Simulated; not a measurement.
# Direct or indirect: CaS (Fm-3m)

Space group Fm-3m (No. 225). a = 5.686 Å, b = 5.686 Å, c = 5.686 Å, α = 90.00°, β = 90.00°, γ = 90.00°
```
atom  site  symmetry       x       y       z
  Ca    4a      m-3m  0.0000  0.0000  0.0000
   S    4b      m-3m  0.5000  0.0000  0.0000
```

Method: PBE, independent particles, without spin-orbit coupling, line width 0.1 eV (Gaussian). The band structure gives a fundamental gap of 2.35 eV. The spectrum of vertical transitions near the edge:

| E (eV) | Im ε, E ∥ xyz |
| --- | --- |
| 1.86 | 0.00 |
| 1.98 | 0.00 |
| 2.10 | 0.00 |
| 2.22 | 0.00 |
| 2.34 | 0.00 |
| 2.46 | 0.00 |
| 2.58 | 0.00 |
| 2.70 | 0.00 |
| 2.82 | 0.00 |
| 2.94 | 0.00 |
| 3.06 | 0.08 |
| 3.18 | 0.79 |
| 3.30 | 1.90 |
| 3.42 | 2.60 |
| 3.54 | 3.07 |
| 3.66 | 3.44 |
| 3.78 | 3.76 |
| 3.90 | 4.06 |
| 4.02 | 4.43 |
| 4.14 | 4.99 |
| 4.26 | 5.48 |
| 4.38 | 5.60 |

Question: Is the gap direct or indirect, and about where do vertical transitions set in?

Answer: Indirect, by the band path, whose least direct gap is 3.16 eV. The curves fit this: they stay near zero above 2.35 eV and rise only from about 3.2 eV, though a forbidden direct transition would look alike. Lines are broadened by 0.1 eV, which spreads the edge, and phonons, which would give weak absorption from the fundamental gap up, are left out.

Measured cost of the runs behind these results (PBE, CaS, 2 atoms, k-mesh 7×7×7, cutoff 420 eV), all on 2 threads of Arm Neoverse V2, shared host:

| run | dense mesh | wall time |
| --- | --- | --- |
| SCF and bands | – | 1.5 s |
| SCF and optical response | 9×9×9 | 11 s |

[Logs are printed without paths, hosts, clocks, repeated set-up lines and the standing remarks that a program may print on its own settings, such as how far it seeks lower states.]
